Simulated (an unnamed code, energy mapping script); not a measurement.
**NbSeS monolayer: J from the energies of magnetic orders**

How strongly do the moments of NbSeS monolayer couple under LDA+U (0.49 eV)? The plan is to run several orders and fit a Heisenberg model.

Main program and level: unnamed code; LDA with U = 0.49 eV on Nb d, ortho-atomic projectors; plane waves, U on orthogonalised atomic orbitals unless named otherwise, collinear spin, no spin–orbit coupling.

**1. Starting point**

The cell holds 3 atoms: 1 Nb, 1 Se and 1 S. Cell: a = 3.436 Å, b = 3.436 Å, c = 18.229 Å, α = 90.0°, β = 90.0°, γ = 120.0°. It derives from NbSeS. one layer cut from the bulk crystal, unrelaxed, 15 A of vacuum. Vacuum lies along c.

The cell comes from a database of computed structures, and need not be the one that the compound takes in experiment.

The U corrects the self-interaction that lets semilocal functionals spread d and f electrons too far. Its value here is typed, not computed.

**2. Which atoms carry moments**

One run in the crystal's own cell, under LDA with U = 1.2 eV on Nb d, ortho-atomic projectors, shows which elements keep a moment. Transition or f elements with 0.3 μB or more enter the spin model; moments induced on other atoms do not.

Input file input.yaml:

```yaml
crystal:
  lattice:
    - [3.436156854, 2.89e-07, 0.0]
    - [-1.718078677, 2.975798982, 0.0]
    - [0.0, 0.0, 18.228785]
  atoms:
    - { symbol: Nb, position: [0.0, 0.0, 0.505791], spin: 1.0 }
    - { symbol: Se, position: [0.333333333, 0.666666667, 0.411437] }
    - { symbol: S, position: [0.333333333, 0.666666667, 0.588563] }
magnetization:
  spin_polarized: true
kpoints:
  mp_grid: { grid: [9, 9, 1] }
hamiltonian:
  xc: lda
  hubbard:
    sites: [{ species: Nb, l: d, u_eff: 1.2 }]
    projectors: ortho-atomic
scf:
  occupations: { method: fermi_dirac, width: 0.05 }
output:
  eigenvalues: true
```

Run with:

```
$ dft run input.yaml --threads 4 --pin off --max-ram 8192MiB --backend cpu --events-out ev --progress --plain --runs-dir out
```

Numbers of over 12 decimals in the logs are rounded to 6 here.

What it wrote:

```text
Engine: dft, aarch64-unknown-linux-gnu
Pseudopotentials: kind: paw
Pseudopotential: Nb, paw, valence charge 13, recommended cutoff 420 eV (normal), Nb.paw
Pseudopotential: Se, paw, valence charge 16, recommended cutoff 420 eV (normal), Se.paw
Pseudopotential: S, paw, valence charge 6, recommended cutoff 420 eV (normal), S.paw
Functional definition: SPW92
  exchange = slater_x
  correlation = pw_c
Crystal: 3 atoms, lattice volume = 186.395 Å³
Basis set: ecut = 420 eV, 3589 PW (Γ)
Bands: 22, of which v1, the nominal top of the filled ones, is band 18 counted from 1 (17 counted from 0)
Symmetry: 6 space group operations
Space group: P3m1 (ITA 156), of the structure as read, at distance tolerance 5.7e-5 Å
Magnetic group: BNS 156.49 (UNI 1279), of the structure as read, at distance tolerance 5.7e-5 Å
k-points: 12 of 81 (time reversal used)
Non-local potential: Nb, projectors of the file, l = 0: 3, l = 1: 2, l = 2: 2, l = 3: 1
Non-local potential: Se, projectors of the file, l = 0: 2, l = 1: 2, l = 2: 3, l = 3: 1
Non-local potential: S, projectors of the file, l = 0: 2, l = 1: 2, l = 2: 2
PAW form: soft (Blöchl's): semilocal exchange-correlation on the pseudo side does not see the compensation charge
PAW frozen core: Nb, regenerated for the run's functional, and the local potential with it (the file was generated under x = pbe(κ = 0.804, μ = 0.219515), c = pbe(β = 0.066725))
PAW frozen core: Se, regenerated for the run's functional, and the local potential with it (the file was generated under x = pbe(κ = 0.804, μ = 0.219515), c = pbe(β = 0.066725))
PAW frozen core: S, regenerated for the run's functional, and the local potential with it (the file was generated under x = pbe(κ = 0.804, μ = 0.219515), c = pbe(β = 0.066725))
PAW one-centre angular grid: Nb, 590 points (default); XC on 64 Gauss nodes
PAW one-centre angular grid: Se, 590 points (default); XC on 64 Gauss nodes
PAW one-centre angular grid: S, 110 points (default); XC on 64 Gauss nodes
Initial density: superposition of atomic densities (neutral atoms: chi_scale 0, normalization atom)
Starting moments: Σ|m| = 1 μB on 1 of 3 sites
Initial wavefunctions: pseudopotential atomic-orbital guess
Functional: x = slater, c = lda
SCF iter   1: F=—  HF=-10698.389003 eV  |F-HF|=—  |Δ(HF+E_count)|=         —  Δρ=3.00e-2 (↑3.00e-2 ↓1.83e-2)  dr2=6.86e0  dr2_m=1.99e-1  M=0.589 μB ∫|m|=0.657 μB  β_m=0.30  ethr=3.10e-3  ⟨swp⟩=8.9  Hψ=2943  notcnv=0
preconditioner: auto → none  [metal: Δε(μ)=0.099 eV  Ē_g=8.855 eV  σ=0.050 eV  W_gap=0.45  n_scr=10 (ndim 8)  ℏωp=11.2 eV  f_vac=0.624  D(μ)=2.05/eV (n_scr^D=8)  sad-step TF]
[...]
iter 18 did not close the SCF: its close was put off for a magnetic moment that had not settled (scf_convergence_deferred on its scf_iter line)
SCF iter  18: F=-10696.721442 eV  HF=-10696.721442 eV  |F-HF|=4.97e-8  |Δ(HF+E_count)|=   1.21e-8  Δρ=1.70e-6 (↑1.70e-6 ↓1.04e-6)  dr2=5.37e-8  dr2_m=3.28e-10  M=0.671 μB ∫|m|=0.705 μB  β_m=0.58  ethr=9.55e-12  ⟨swp⟩=1.2  Hψ=1718  notcnv=0  recentre
iter 19 met the thresholds in force, and the SCF goes on: an eigenvalue changes by 3.67 meV, over its tolerance of 1.00 meV (output.eigenvalues, Limitations)
SCF iter  19: F=-10696.721442 eV  HF=-10696.721442 eV  |F-HF|=1.14e-9  |Δ(HF+E_count)|=   6.13e-9  Δρ=4.80e-7 (↑2.91e-7 ↓4.80e-7)  dr2=1.61e-9  dr2_m=1.44e-10  M=0.671 μB ∫|m|=0.705 μB  β_m=0.60  ethr=9.55e-12  ⟨swp⟩=1.0  Hψ=1566  notcnv=0
SCF iter  20: F=-10696.721442 eV  HF=-10696.721442 eV  |F-HF|=4.07e-10  |Δ(HF+E_count)|=  3.33e-10  Δρ=1.40e-7 (↑1.40e-7 ↓1.20e-7)  dr2=4.44e-10  dr2_m=1.77e-11  M=0.671 μB ∫|m|=0.705 μB  ethr=4.60e-12  ⟨swp⟩=1.0  Hψ=1318  notcnv=0
SCF 1 converged in 20 iterations: F = -10696.721442 eV  dr2 = 4.44e-10
[...]
SCF converged after 20 iterations
an eigenvalue changed by more than its tolerance at an iteration that met the thresholds in force, so the SCF went on 1 time: the last check found none over its tolerance
Magnetization: 0.6711 μB (17.8355 up, 17.1645 down)
Absolute magnetization: 0.7048 μB (∫|ρ↑−ρ↓|, with the PAW one-centre terms)
Spin contamination: 0.0055 ħ² per cell (⟨S²⟩ above its minimum at these occupations)
Per-site moments (μB) at R_I (Å): [(0.367579, 1.028135), (-0.00310009, 1.083076), (0.025926, 1.028135)]
Free energy (F): -10696.721442 eV
Harris-Foulkes:  -10696.721442 eV  (|F-HF|=4.07e-10)
Internal energy: -10696.703398 eV  (E = F + TS)
E sigma→0 (E₀):  -10696.712420 eV
Entropy (-TS):   -0.018044 eV (-6.015 meV/atom)
Fermi energy:    -0.651290 eV
--- Per-component energies (eV) ---
  E_band       = -875.581585
  E_kinetic    = 618.709016
  E_local      = -21975.563181  (includes V_loc(G=0)·N_el)
  E_nonlocal   = -436.519014
  E_hartree    = 10608.665638
  E_xc         = -373.473230
  E_vxc        = -397.798218  (∫ρ·V_xc dr)
  E_hubbard    = 1.408893  (on-site DFT+U / exact-exchange correction)
  E_vhub       = 0.375846  (the Hubbard potential's part of the band-sum identity)
  E_paw        = -5360.340548  (= ΣΔE_a)
  E_vpaw       = 97.882472  (= ΣTr[D̂ρ^β])
  E_aug_tail   = -0.000594  (compensation charges beyond the density's cutoff)
  E_ewald      = 6217.613367
  E_core_change = 2.796254  (= ΣΔE_core)
  E_smearing   = -0.018044  (= −TS)
  E_closure    = -0.000000  (closes the sum)
  Σ components = -10696.721442   (vs F -10696.721442, Δ=0.00e0)
--- Band table (eV; the first three rows and the last of 24) ---
  k-point 0 ↑: bands = [... 14 lower, -2.1309, -1.7702, -1.7702, -0.1114, 2.0608, 2.0608, 2.2426, 2.2426]
  k-point 1 ↑: bands = [... 14 lower, -2.5841, -1.9583, -1.6079, -0.2781, 1.7782, 1.9957, 2.0733, 2.3512]
  k-point 2 ↑: bands = [... 14 lower, -3.0230, -2.1439, -1.7440, -0.8227, 1.5488, 1.7602, 2.1522, 2.9214]
  k-point 11 ↓: bands = [... 14 lower, -3.8118, -3.1508, -2.2586, 0.0154, 1.4813, 2.8876, 3.2220, 4.0114]
Occupation matrices written to <dir>
```

The job ended after 10 s (4 threads of Arm Neoverse N1, shared host; peak memory 0.47 GiB; 35 s of CPU time).

Spin moment in the sphere by atom:

| atom | spin moment in the sphere (μB) |
| --- | --- |
| Nb1 | 0.368 |
| Se2 | -0.003 |
| S3 | 0.026 |

The run ends ferromagnetic; Nb carries the moments.

**3. Seed run in the crystal's own cell**

A corrected shell can settle in several orbital fillings. One parallel run, with an occupation width a fifth wider than the orders use, therefore is to supply the occupation matrices. All orders start from them.

input.yaml, the sections that differ from step 2:

```yaml
kpoints:
  mp_grid: { grid: [13, 13, 1] }
hamiltonian:
  xc: lda
  hubbard:
    sites: [{ species: Nb, l: d, u_eff: 0.49 }]
    projectors: ortho-atomic
scf:
  occupations: { method: fermi_dirac, width: 0.06 }
# crystal, magnetization, output: as in step 2
```

What it wrote:

```text
[...]
Crystal: 3 atoms, lattice volume = 186.395 Å³
Basis set: ecut = 420 eV, 3589 PW (Γ)
Bands: 22, of which v1, the nominal top of the filled ones, is band 18 counted from 1 (17 counted from 0)
Symmetry: 6 space group operations
[...]
k-points: 21 of 169 (time reversal used)
[...]
Starting moments: Σ|m| = 1 μB on 1 of 3 sites
[...]
SCF iter   1: F=—  HF=-10699.192513 eV  |F-HF|=—  |Δ(HF+E_count)|=         —  Δρ=3.07e-2 (↑3.07e-2 ↓1.75e-2)  dr2=6.64e0  dr2_m=2.29e-1  M=0.460 μB ∫|m|=0.518 μB  β_m=0.30  ethr=3.10e-3  ⟨swp⟩=9.1  Hψ=5215  notcnv=0
[...]
SCF iter  21: F=-10697.580512 eV  HF=-10697.580512 eV  |F-HF|=2.18e-11  |Δ(HF+E_count)|=  3.15e-10  Δρ=1.42e-7 (↑1.42e-7 ↓1.31e-7)  dr2=2.43e-11  dr2_m=2.52e-11  M=-0.000 μB ∫|m|=0.000 μB  ethr=9.49e-12  ⟨swp⟩=1.0  Hψ=2079  notcnv=0
SCF 1 converged in 21 iterations: F = -10697.580512 eV  dr2 = 2.43e-11
[...]
WARN: the starting moments were not kept: the SCF closed with an absolute magnetisation of 3.1e-5 μB, where they sum to 1 μB in size (1 site). That is at most 0.1 of that sum. Measured as dr2_m measures the in/out step, that magnetisation stands 1.5e-10 eV from none, at or under the dr2_threshold of 1.0e-7 eV: it is no larger than a step whose dr2_m would equal this threshold. The system may hold no moment; this SCF  [...]
SCF converged after 21 iterations
Magnetization: -0.0000 μB (17.5000 up, 17.5000 down)
Absolute magnetization: 0.0000 μB (∫|ρ↑−ρ↓|, with the PAW one-centre terms)
[...]
Per-site moments (μB) at R_I (Å): [(-1.5682945579909467e-5, 1.028135), (-1.871314221395794e-7, 1.083076), (-4.7323756960793385e-7, 1.028135)]
Free energy (F): -10697.580512 eV
[...]
Internal energy: -10697.546503 eV  (E = F + TS)
E sigma→0 (E₀):  -10697.563508 eV
Entropy (-TS):   -0.034010 eV (-11.337 meV/atom)
Fermi energy:    -0.743435 eV
[...]
--- Band table (eV; the first three rows and the last of 42) ---
  k-point 0 ↑: bands = [... 14 lower, -2.1076, -1.6814, -1.6814, 0.1009, 2.1326, 2.1326, 2.3597, 2.3597]
  k-point 1 ↑: bands = [... 14 lower, -2.3278, -1.7787, -1.5957, 0.0275, 1.9944, 2.1877, 2.2600, 2.2997]
  k-point 2 ↑: bands = [... 14 lower, -2.8075, -1.9701, -1.5844, -0.2336, 1.7451, 2.0929, 2.1007, 2.6347]
  k-point 20 ↓: bands = [... 14 lower, -3.8434, -3.2048, -2.2703, -0.3353, 1.2138, 2.7857, 2.9464, 3.8829]
Occupation matrices written to <dir>
```

Elapsed: 16 s, on 4 threads; peak memory 0.52 GiB.

This step gave:

```yaml
final_state: non-magnetic
electrons_in_the_corrected_shells: 4.093 e
largest_moment: 0 μB
```

**4. Parallel start in cell A (6 atoms)**

Each cell gets its own parallel run on the same mesh, so that most of the mesh error cancels in the differences.

Input file input.yaml:

```yaml
crystal:
  lattice:
    - [3.436156854, 2.89e-07, 0.0]
    - [-3.436157354, 5.951597964, 0.0]
    - [0.0, 0.0, 18.228785]
  atoms:
    - { symbol: Nb, position: [0.0, 0.0, 0.505791], spin: 1.0 }
    - { symbol: Nb, position: [0.0, 0.5, 0.505791], spin: 1.0 }
    - { symbol: Se, position: [0.333333333, 0.333333334, 0.411437] }
    - { symbol: Se, position: [0.333333333, 0.833333333, 0.411437] }
    - { symbol: S, position: [0.333333333, 0.333333334, 0.588563] }
    - { symbol: S, position: [0.333333333, 0.833333333, 0.588563] }
magnetization:
  spin_polarized: true
kpoints:
  mp_grid: { grid: [14, 7, 1] }
hamiltonian:
  xc: lda
  hubbard:
    sites:
      - { species: Nb, l: d, u_eff: 0.49 }
      - { site: 0, l: d, u_eff: 0.49, starting_ns: [{ spin: up, occupation_matrix: nb1_major }, { spin: down, occupation_matrix: nb1_minor }] }
      - { site: 1, l: d, u_eff: 0.49, starting_ns: [{ spin: up, occupation_matrix: nb1_major }, { spin: down, occupation_matrix: nb1_minor }] }
    projectors: ortho-atomic
    occupation_matrices:
      nb1_major:
        matrix:
          - [0.385, 0.0, 0.0, 0.0, 0.0]
          - [0.0, 0.428, 0.0, 0.0, -0.004]
          - [0.0, 0.0, 0.428, -0.004, 0.0]
          - [0.0, 0.0, -0.004, 0.403, 0.0]
          - [0.0, -0.004, 0.0, 0.0, 0.403]
      nb1_minor:
        matrix:
          - [0.385, 0.0, 0.0, 0.0, 0.0]
          - [0.0, 0.428, 0.0, 0.0, -0.004]
          - [0.0, 0.0, 0.428, -0.004, 0.0]
          - [0.0, 0.0, -0.004, 0.403, 0.0]
          - [0.0, -0.004, 0.0, 0.0, 0.403]
scf:
  occupations: { method: fermi_dirac, width: 0.05 }
output:
  eigenvalues: true
  write_density: true
  write_potential: true
  elf: true
  volumetric_format: npy
```

What it wrote:

```text
[...]
Crystal: 6 atoms, lattice volume = 372.790 Å³
Basis set: ecut = 420 eV, 7249 PW (Γ)
Bands: 44, of which v1, the nominal top of the filled ones, is band 35 counted from 1 (34 counted from 0)
Symmetry: 4 space group operations
[...]
k-points: 32 of 98 (time reversal used)
[...]
Starting moments: Σ|m| = 2 μB on 2 of 6 sites
[...]
SCF iter   1: F=—  HF=-21398.376195 eV  |F-HF|=—  |Δ(HF+E_count)|=         —  Δρ=3.13e-2 (↑3.13e-2 ↓1.72e-2)  dr2=1.33e1  dr2_m=4.96e-1  M=0.784 μB ∫|m|=0.877 μB  β_m=0.30  ethr=3.10e-3  ⟨swp⟩=10.6  Hψ=13450  notcnv=0
[...]
SCF iter  22: F=-21395.148991 eV  HF=-21395.148991 eV  |F-HF|=2.91e-11  |Δ(HF+E_count)|=  2.62e-10  Δρ=1.17e-7 (↑1.17e-7 ↓1.14e-7)  dr2=4.55e-11  dr2_m=3.81e-11  M=0.000 μB ∫|m|=0.000 μB  ethr=5.07e-12  ⟨swp⟩=1.0  Hψ=6579  notcnv=0
[...]
SCF 1 converged in 22 iterations: F = -21395.148991 eV  dr2 = 4.55e-11
[...]
WARN: The output density's exchange-correlation potential varies sharply where the density is thin. Do not read a vacuum level from v_tot or v_xc, or from such a field of the output density. On a cell that repeats whose density bears no net charge and no dipole along the vacuum's axis use v_es (v_loc + v_h of the components); under efield.dipole_correction with no amplitude use v_es + v_field, which holds any externa [...]
SCF converged after 22 iterations
Magnetization: 0.0001 μB (35.0001 up, 34.9999 down)
Absolute magnetization: 0.0001 μB (∫|ρ↑−ρ↓|, with the PAW one-centre terms)
[...]
Per-site moments (μB) at R_I (Å): [(3.0441627890213993e-5, 1.028135), (3.0441627890213993e-5, 1.028135), (8.052334842847747e-7, 1.083076), (8.052334842847742e-7, 1.083076), (4.6543776795941325e-6, 1.028135), (4.654377679594134e-6, 1.028135)]
Free energy (F): -21395.148991 eV
[...]
Internal energy: -21395.097603 eV  (E = F + TS)
E sigma→0 (E₀):  -21395.123297 eV
Entropy (-TS):   -0.051388 eV (-8.565 meV/atom)
Fermi energy:    -0.746544 eV
[...]
--- Specified on-site occupations, and those of the state reported ---
  electrons in the specified blocks: 8.1880 specified, 8.1861 found
  site 0 (l=d) ↓: largest change of an orbital's occupation 0.0006; electrons 2.0470 specified, 2.0465 found; spectral distance 0.0005
[...]
site 0 (l=d) ↑: largest change of an orbital's occupation 0.0005; electrons 2.0470 specified, 2.0466 found; spectral distance 0.0005
[...]
--- Band table (eV; the first three rows and the last of 64) ---
  k-point 0 ↑: bands = [... 31 lower, -1.6822, -1.6822, -1.6066, -0.8813, 0.1003, 1.8530, 2.1318, 2.1318, ... 5 higher]
  k-point 1 ↑: bands = [... 31 lower, -1.7672, -1.6499, -1.6034, -0.9587, 0.0376, 1.8249, 2.0114, 2.1342, ... 5 higher]
  k-point 2 ↑: bands = [... 31 lower, -1.9462, -1.7737, -1.5747, -1.0392, -0.1844, 1.7710, 1.7858, 1.9697, ... 5 higher]
  k-point 31 ↓: bands = [... 31 lower, -3.0499, -1.9884, -1.9884, -0.7124, -0.7124, 1.6961, 1.6961, 2.2818, ... 5 higher]
Occupation matrices written to <dir>
```

Wall time 2.1 min (4 threads); peak memory 1.6 GiB.

No atom keeps a moment above 0.05 μB.

The run ends non-magnetic, not as typed: a moment turned or collapsed in the SCF or in the program's search for a lower state.

ELF in the cb plane at fractional x = 0.333, with atoms of Se and S within 0.2 Å of it. It is the smooth field of the valence electrons, not physical close to the nuclei.

Values, 9 rows by 16 columns, each cell a mean:
```
0.00 0.00 0.00 0.00 0.15 0.70 0.72 0.55 0.42 0.76 0.74 0.16 0.00 0.00 0.00 0.00
0.00 0.00 0.00 0.01 0.25 0.82 0.48 0.54 0.48 0.40 0.86 0.27 0.01 0.00 0.00 0.00
0.00 0.00 0.00 0.00 0.09 0.57 0.73 0.50 0.36 0.77 0.61 0.11 0.00 0.00 0.00 0.00
0.00 0.00 0.00 0.00 0.00 0.07 0.25 0.19 0.20 0.23 0.08 0.00 0.00 0.00 0.00 0.00
0.00 0.00 0.00 0.00 0.05 0.42 0.65 0.42 0.29 0.67 0.46 0.06 0.00 0.00 0.00 0.00
0.00 0.00 0.00 0.01 0.23 0.80 0.55 0.55 0.48 0.50 0.84 0.25 0.01 0.00 0.00 0.00
0.00 0.00 0.00 0.00 0.19 0.76 0.65 0.56 0.46 0.64 0.81 0.21 0.00 0.00 0.00 0.00
0.00 0.00 0.00 0.00 0.02 0.27 0.51 0.32 0.23 0.51 0.29 0.03 0.00 0.00 0.00 0.00
0.00 0.00 0.00 0.00 0.01 0.14 0.35 0.24 0.21 0.34 0.15 0.01 0.00 0.00 0.00 0.00
```
Columns run along c (18.2 Å), rows up along b (6.9 Å). Atoms in or near the plane, at fractional coordinates: Se at (0.41, 0.33), Se at (0.41, 0.83), S at (0.59, 0.33), S at (0.59, 0.83).

(Part 1 of 2 ends here.)

[Logs and program files are shortened in this print: banners, set-up blocks, solver, clock and traceback lines can be left out without a mark of their own.]

[Logs are printed without paths, hosts, clocks, repeated set-up lines and the standing remarks that a program may print on its own settings, such as how far it seeks lower states.]

[Hosts, paths, dates, database ids (printed as entryN), source tags and the programs' standing remarks are cut or masked in the printed files.]

[Where a cell is said to come from a database of computed structures, the database is the Materials Project.]
